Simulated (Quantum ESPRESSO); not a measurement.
# Fe2As: parallel and opposed starts

Does Fe2As prefer parallel or opposed moments, or none?

Method: PBE; plane waves with GBRV 1.5 PBE potentials, no spin-orbit coupling, in Quantum ESPRESSO 7.5.

The database entry behind the starting cell is an old determination (1935), so it need not match the best structure at ambient conditions.

### 1. Set-up

The structure is tetragonal, space group P4/nmm (No. 129). Conventional cell: a = 3.627 Å, b = 3.627 Å, c = 5.973 Å, α = 90.00°, β = 90.00°, γ = 90.00°. Nearest to Fe lie 4 As at 2.41 Å and 8 Fe at 2.56 to 2.68 Å. Fe has 5 As at 2.42 to 2.59 Å and 4 Fe at 2.68 Å nearest. As has 9 Fe at 2.41 to 2.59 Å nearest. Farther neighbours are not listed.

The cell comes from the Crystallography Open Database.

### 2. Run 1, typed as ferro ++++

The signs are those of the starting moments on the seeded atoms, the atoms that are given a moment.

File pw.in:

```
&CONTROL
  calculation = 'scf'
  prefix = 'pwscf'
  outdir = './tmp'
  pseudo_dir = './pseudo'
  disk_io = 'nowf'
/
&SYSTEM
  ibrav = 0
  celldm(1) = 8
  nat = 6
  ntyp = 2
  ecutwfc = 40
  ecutrho = 280
  nbnd = 54
  occupations = 'smearing'
  smearing = 'fd'
  degauss = 0.00367493
  nspin = 2
  starting_magnetization(1) = 0.175
  starting_magnetization(2) = 0
/
&ELECTRONS
  conv_thr = 1.2d-08
  electron_maxstep = 150
  mixing_beta = 0.3
/
ATOMIC_SPECIES
Fe     55.8450 fe_pbe_v1.5.uspp.F.UPF
As     74.9216 as_pbe_v1.uspp.F.UPF
CELL_PARAMETERS alat
   0.8567545817522    0.0000000000000    0.0000000000000
   0.0000000000000    0.8567545817522    0.0000000000000
   0.0000000000000    0.0000000000000    1.4109167677987
ATOMIC_POSITIONS crystal
Fe      0.0000000000    0.0000000000    0.0000000000
Fe      0.5000000000    0.5000000000    0.0000000000
Fe      0.0000000000    0.5000000000    0.3300000000
Fe      0.5000000000    0.0000000000    0.6700000000
As      0.0000000000    0.5000000000    0.7350000000
As      0.5000000000    0.0000000000    0.2650000000
K_POINTS automatic
8 8 8 0 0 0
```

The run is started by

```sh
OMP_NUM_THREADS=1 mpirun -n 4 pw.x -nk 4 -in pw.in > pw.out
```

Output:

```text
Program PWSCF v.7.5 starts

     Message from routine setup:
     using ibrav=0 with symmetry is DISCOURAGED, use correct ibrav instead

     K-points division:     npool     =       4
     Subspace diagonalization in iterative solution of the eigenvalue problem:

     G-vector sticks info
     --------------------
     sticks:   dense  smooth     PW     G-vecs:    dense   smooth      PW
     Sum        1049     593    185                41941    18133    3113

     Using Slab Decomposition

     bravais-lattice index     =            0
     lattice parameter (alat)  =       8.0000  a.u.
     unit-cell volume          =     530.2543 (a.u.)^3
     number of atoms/cell      =            6
     number of atomic types    =            2
     number of electrons       =        74.00
     number of Kohn-Sham states=           54
     kinetic-energy cutoff     =      40.0000  Ry
     charge density cutoff     =     280.0000  Ry
     scf convergence threshold =      1.2E-08
     mixing beta               =       0.3000
     number of iterations used =            8  plain     mixing
     Exchange-correlation= SLA  PW   PBE  PBE
                           (   1   4   3   4   0   0   0)

     celldm(1)=   8.000000  celldm(2)=   0.000000  celldm(3)=   0.000000
     celldm(4)=   0.000000  celldm(5)=   0.000000  celldm(6)=   0.000000

     crystal axes: (cart. coord. in units of alat)
               a(1) = (   0.856755   0.000000   0.000000 )
               a(2) = (   0.000000   0.856755   0.000000 )
               a(3) = (   0.000000   0.000000   1.410917 )

     reciprocal axes: (cart. coord. in units 2 pi/alat)
               b(1) = (  1.167195  0.000000  0.000000 )
               b(2) = (  0.000000  1.167195  0.000000 )
               b(3) = (  0.000000  0.000000  0.708759 )

     PseudoPot. # 1 for Fe read from file:
     fe_pbe_v1.5.uspp.F.UPF
     Pseudo is Ultrasoft + core correction, Zval = 16.0
     Generated by new atomic code, or converted to UPF format
     Using radial grid of  861 points,  6 beta functions with:
                l(1) =   0
                l(2) =   0
                l(3) =   1
                l(4) =   1
                l(5) =   2
                l(6) =   2
     Q(r) pseudized with  8 coefficients,  rinner =    1.000   1.000   1.000
                                                       1.000   1.000

     PseudoPot. # 2 for As read from file:
     as_pbe_v1.uspp.F.UPF
     Pseudo is Ultrasoft + core correction, Zval =  5.0
     Generated by new atomic code, or converted to UPF format
     Using radial grid of  875 points,  6 beta functions with:
                l(1) =   0
                l(2) =   0
                l(3) =   1
                l(4) =   1
                l(5) =   2
                l(6) =   2
     Q(r) pseudized with  8 coefficients,  rinner =    1.300   1.300   1.300
                                                       1.300   1.300

     atomic species   valence    mass     pseudopotential
     Fe               16.00    55.84500     Fe( 1.00)
     As                5.00    74.92160     As( 1.00)

     Starting magnetic structure
     atomic species   magnetization
     Fe              0.175
     As              0.000

     16 Sym. Ops., with inversion, found ( 8 have fractional translation)

   Cartesian axes

     site n.     atom                  positions (alat units)
         1        Fe     tau(   1) = (   0.0000000   0.0000000   0.0000000  )
         2        Fe     tau(   2) = (   0.4283773   0.4283773   0.0000000  )
         3        Fe     tau(   3) = (   0.0000000   0.4283773   0.4656025  )
         4        Fe     tau(   4) = (   0.4283773   0.0000000   0.9453142  )
         5        As     tau(   5) = (   0.0000000   0.4283773   1.0370238  )
         6        As     tau(   6) = (   0.4283773   0.0000000   0.3738929  )

     number of k points=    75  Fermi-Dirac smearing, width (Ry)=  0.0037
                       cart. coord. in units 2pi/alat
        k(    1) = (   0.0000000   0.0000000   0.0000000), wk =   0.0019531
        k(    2) = (   0.0000000   0.0000000   0.0885949), wk =   0.0039062
        k(    3) = (   0.0000000   0.0000000   0.1771898), wk =   0.0039062
        k(    4) = (   0.0000000   0.0000000   0.2657846), wk =   0.0039062
        k(    5) = (   0.0000000   0.0000000  -0.3543795), wk =   0.0019531
        [... 70 further k-points ...]

     Dense  grid:    41941 G-vectors     FFT dimensions: (  40,  40,  64)

     Smooth grid:    18133 G-vectors     FFT dimensions: (  30,  30,  45)

     Check: negative core charge=   -0.000032
     Generating pointlists ...
     new r_m :   0.2345 (alat units)  1.8764 (a.u.) for type    1
     new r_m :   0.2345 (alat units)  1.8764 (a.u.) for type    2

     Initial potential from superposition of free atoms

     starting charge      69.9995, renormalised to      74.0000
     Starting wfcs are   60 randomized atomic wfcs

     Self-consistent Calculation

     iteration #  1     ecut=    40.00 Ry     beta= 0.30
     Davidson diagonalization with overlap
     ethr =  1.00E-02,  avg # of iterations =  3.4

     total energy              =   -1079.91335519 Ry
     estimated scf accuracy    <       7.45213456 Ry

     total magnetization       =     8.36 Bohr mag/cell
     absolute magnetization    =     8.70 Bohr mag/cell

     iteration #  2     ecut=    40.00 Ry     beta= 0.30
     Davidson diagonalization with overlap
     ethr =  1.00E-02,  avg # of iterations =  2.1

     total energy              =   -1079.46633619 Ry
     estimated scf accuracy    <      20.90562078 Ry

     total magnetization       =     5.77 Bohr mag/cell
     absolute magnetization    =     6.33 Bohr mag/cell

     iteration #  3     ecut=    40.00 Ry     beta= 0.30
     Davidson diagonalization with overlap
     ethr =  1.00E-02,  avg # of iterations =  1.3

     total energy              =   -1081.05120825 Ry
     estimated scf accuracy    <      25.45348112 Ry

     total magnetization       =     6.11 Bohr mag/cell
     absolute magnetization    =     6.79 Bohr mag/cell

     [... further iterations left out ...]

     iteration # 17     ecut=    40.00 Ry     beta= 0.30
     Davidson diagonalization with overlap
     ethr =  3.44E-09,  avg # of iterations =  2.1

     total energy              =   -1081.94540956 Ry
     estimated scf accuracy    <       0.00000029 Ry

     total magnetization       =     6.66 Bohr mag/cell
     absolute magnetization    =     7.35 Bohr mag/cell

     iteration # 18     ecut=    40.00 Ry     beta= 0.30
     Davidson diagonalization with overlap
     ethr =  3.95E-10,  avg # of iterations =  4.1

     total energy              =   -1081.94540971 Ry
     estimated scf accuracy    <       0.00000047 Ry

     total magnetization       =     6.65 Bohr mag/cell
     absolute magnetization    =     7.35 Bohr mag/cell

     iteration # 19     ecut=    40.00 Ry     beta= 0.30
     Davidson diagonalization with overlap
     ethr =  3.95E-10,  avg # of iterations =  1.0

     total energy              =   -1081.94540978 Ry
     estimated scf accuracy    <       0.00000009 Ry

     total magnetization       =     6.65 Bohr mag/cell
     absolute magnetization    =     7.35 Bohr mag/cell

     iteration # 20     ecut=    40.00 Ry     beta= 0.30
     Davidson diagonalization with overlap
     ethr =  1.20E-10,  avg # of iterations =  1.7

     Magnetic moment per site  (integrated on atomic sphere of radius R)
     atom   1 (R=0.235)  charge= 14.3877  magn=  1.0332
     atom   2 (R=0.235)  charge= 14.3877  magn=  1.0332
     atom   3 (R=0.235)  charge= 14.2050  magn=  2.3795
     atom   4 (R=0.235)  charge= 14.2050  magn=  2.3795
     atom   5 (R=0.235)  charge=  2.6536  magn= -0.0552
     atom   6 (R=0.235)  charge=  2.6536  magn= -0.0552

     End of self-consistent calculation

     Number of k-points >= 100: set verbosity='high' to print the bands.

     the Fermi energy is    15.4473 ev

!    total energy              =   -1081.94540980 Ry
     estimated scf accuracy    <          2.5E-09 Ry
     smearing contrib. (-TS)   =      -0.00428555 Ry
     internal energy E=F+TS    =   -1081.94112425 Ry

     The total energy is F=E-TS. E is the sum of the following terms:
     one-electron contribution =    -627.16845192 Ry
     hartree contribution      =     353.00494540 Ry
     xc contribution           =    -180.38345346 Ry
     ewald contribution        =    -627.39416427 Ry

     total magnetization       =     6.65 Bohr mag/cell
     absolute magnetization    =     7.35 Bohr mag/cell

     convergence has been achieved in  20 iterations

=------------------------------------------------------------------------------=
   JOB DONE.
=------------------------------------------------------------------------------=
```

It took 2.5 min on 4 MPI ranks of Arm Neoverse V1, shared host; peak memory 0.69 GiB; 10 min of CPU time.

Spin moment in the atom's sphere by atom:

```csv
atom,spin moment in the atom's sphere (μB)
Fe1,1.03
Fe2,1.03
Fe3,2.38
Fe4,2.38
As5,-0.06
As6,-0.06
```

This step gave:

| Item | Value |
| --- | --- |
| smearing term TS | 0.05831 eV |
| magnetization | 6.652 μB |
| absolute magnetization | 7.351 μB |
| final state | ferromagnetic |

Spin density in the ac plane at fractional y = 0.000, with atoms of Fe and As within 0.2 Å of it.

Ten even steps from '0' (-0.1 e/Å³) to '9' (5.0 e/Å³), each cell a mean:
```
32000000000013
10000000000001
00000000000000
00000000000000
00000000000000
00000123200000
00000268510000
00000379610000
00000146310000
00000011100000
00000000000000
00000000000000
00000000000000
00000000000000
00000000000000
00000000000000
00000000000000
00000000000000
00000000000000
00000000000000
00000000000000
21000000000012
43100000000013
```
Columns run along a (3.6 Å), rows up along c (6.0 Å). Atoms in or near the plane, at fractional coordinates: Fe at (0.00, 0.00), Fe at (0.50, 0.67), As at (0.50, 0.26).

Valence density in the ac plane at fractional y = 0.000, with atoms of Fe and As within 0.2 Å of it. It is the smooth field of the valence electrons, not physical close to the nuclei.

Values in e/Å³, 23 rows by 14 columns, each cell a mean:
```
22 16  4  1  0  0  0  0  0  0  0  1  7 18
10  6  2  1  0  0  0  0  0  0  0  1  3  7
 2  1  1  0  0  0  0  0  0  0  0  0  1  1
 0  0  0  0  0  0  0  0  0  0  0  0  0  0
 0  0  0  0  0  1  1  2  1  1  0  0  0  0
 0  0  0  0  1  3  9 11  7  2  1  0  0  0
 0  0  0  0  1  8 20 22 17  5  1  0  0  0
 0  0  0  0  2 10 22 21 20  6  1  0  0  0
 0  0  0  0  1  5 14 18 12  3  1  0  0  0
 0  0  0  0  1  2  4  5  3  1  0  0  0  0
 0  0  0  0  0  0  1  1  1  0  0  0  0  0
 0  0  0  0  0  0  0  0  0  0  0  0  0  0
 0  0  0  0  0  0  0  1  0  0  0  0  0  0
 0  0  0  0  0  1  1  1  1  0  0  0  0  0
 0  0  0  0  0  1  0  0  0  1  0  0  0  0
 0  0  0  0  1  0  0  1  0  0  1  0  0  0
 0  0  0  0  1  0  1  3  1  0  1  0  0  0
 0  0  0  0  1  0  0  1  0  0  1  0  0  0
 0  0  0  0  1  1  0  0  0  1  1  0  0  0
 1  1  1  0  0  1  1  1  1  1  0  0  1  1
 6  4  1  1  0  0  0  0  0  0  0  1  2  4
20 13  4  1  0  0  0  0  0  0  0  1  6 16
20 20  6  1  0  0  0  0  0  0  0  2 10 22
```
Columns run along a (3.6 Å), rows up along c (6.0 Å). Atoms in or near the plane, at fractional coordinates: Fe at (0.00, 0.00), Fe at (0.50, 0.67), As at (0.50, 0.26).

(Part 1 of 3 ends here.)

[Logs and program files are shortened in this print: banners, set-up blocks, solver, clock and traceback lines can be left out without a mark of their own.]

[Logs are printed without paths, hosts, clocks, repeated set-up lines and the standing remarks that a program may print on its own settings, such as how far it seeks lower states.]

[Hosts, paths, dates, database ids (printed as entryN), source tags and the programs' standing remarks are cut or masked in the printed files.]

[Where a cell is said to come from a database of computed structures, the database is the Materials Project.]
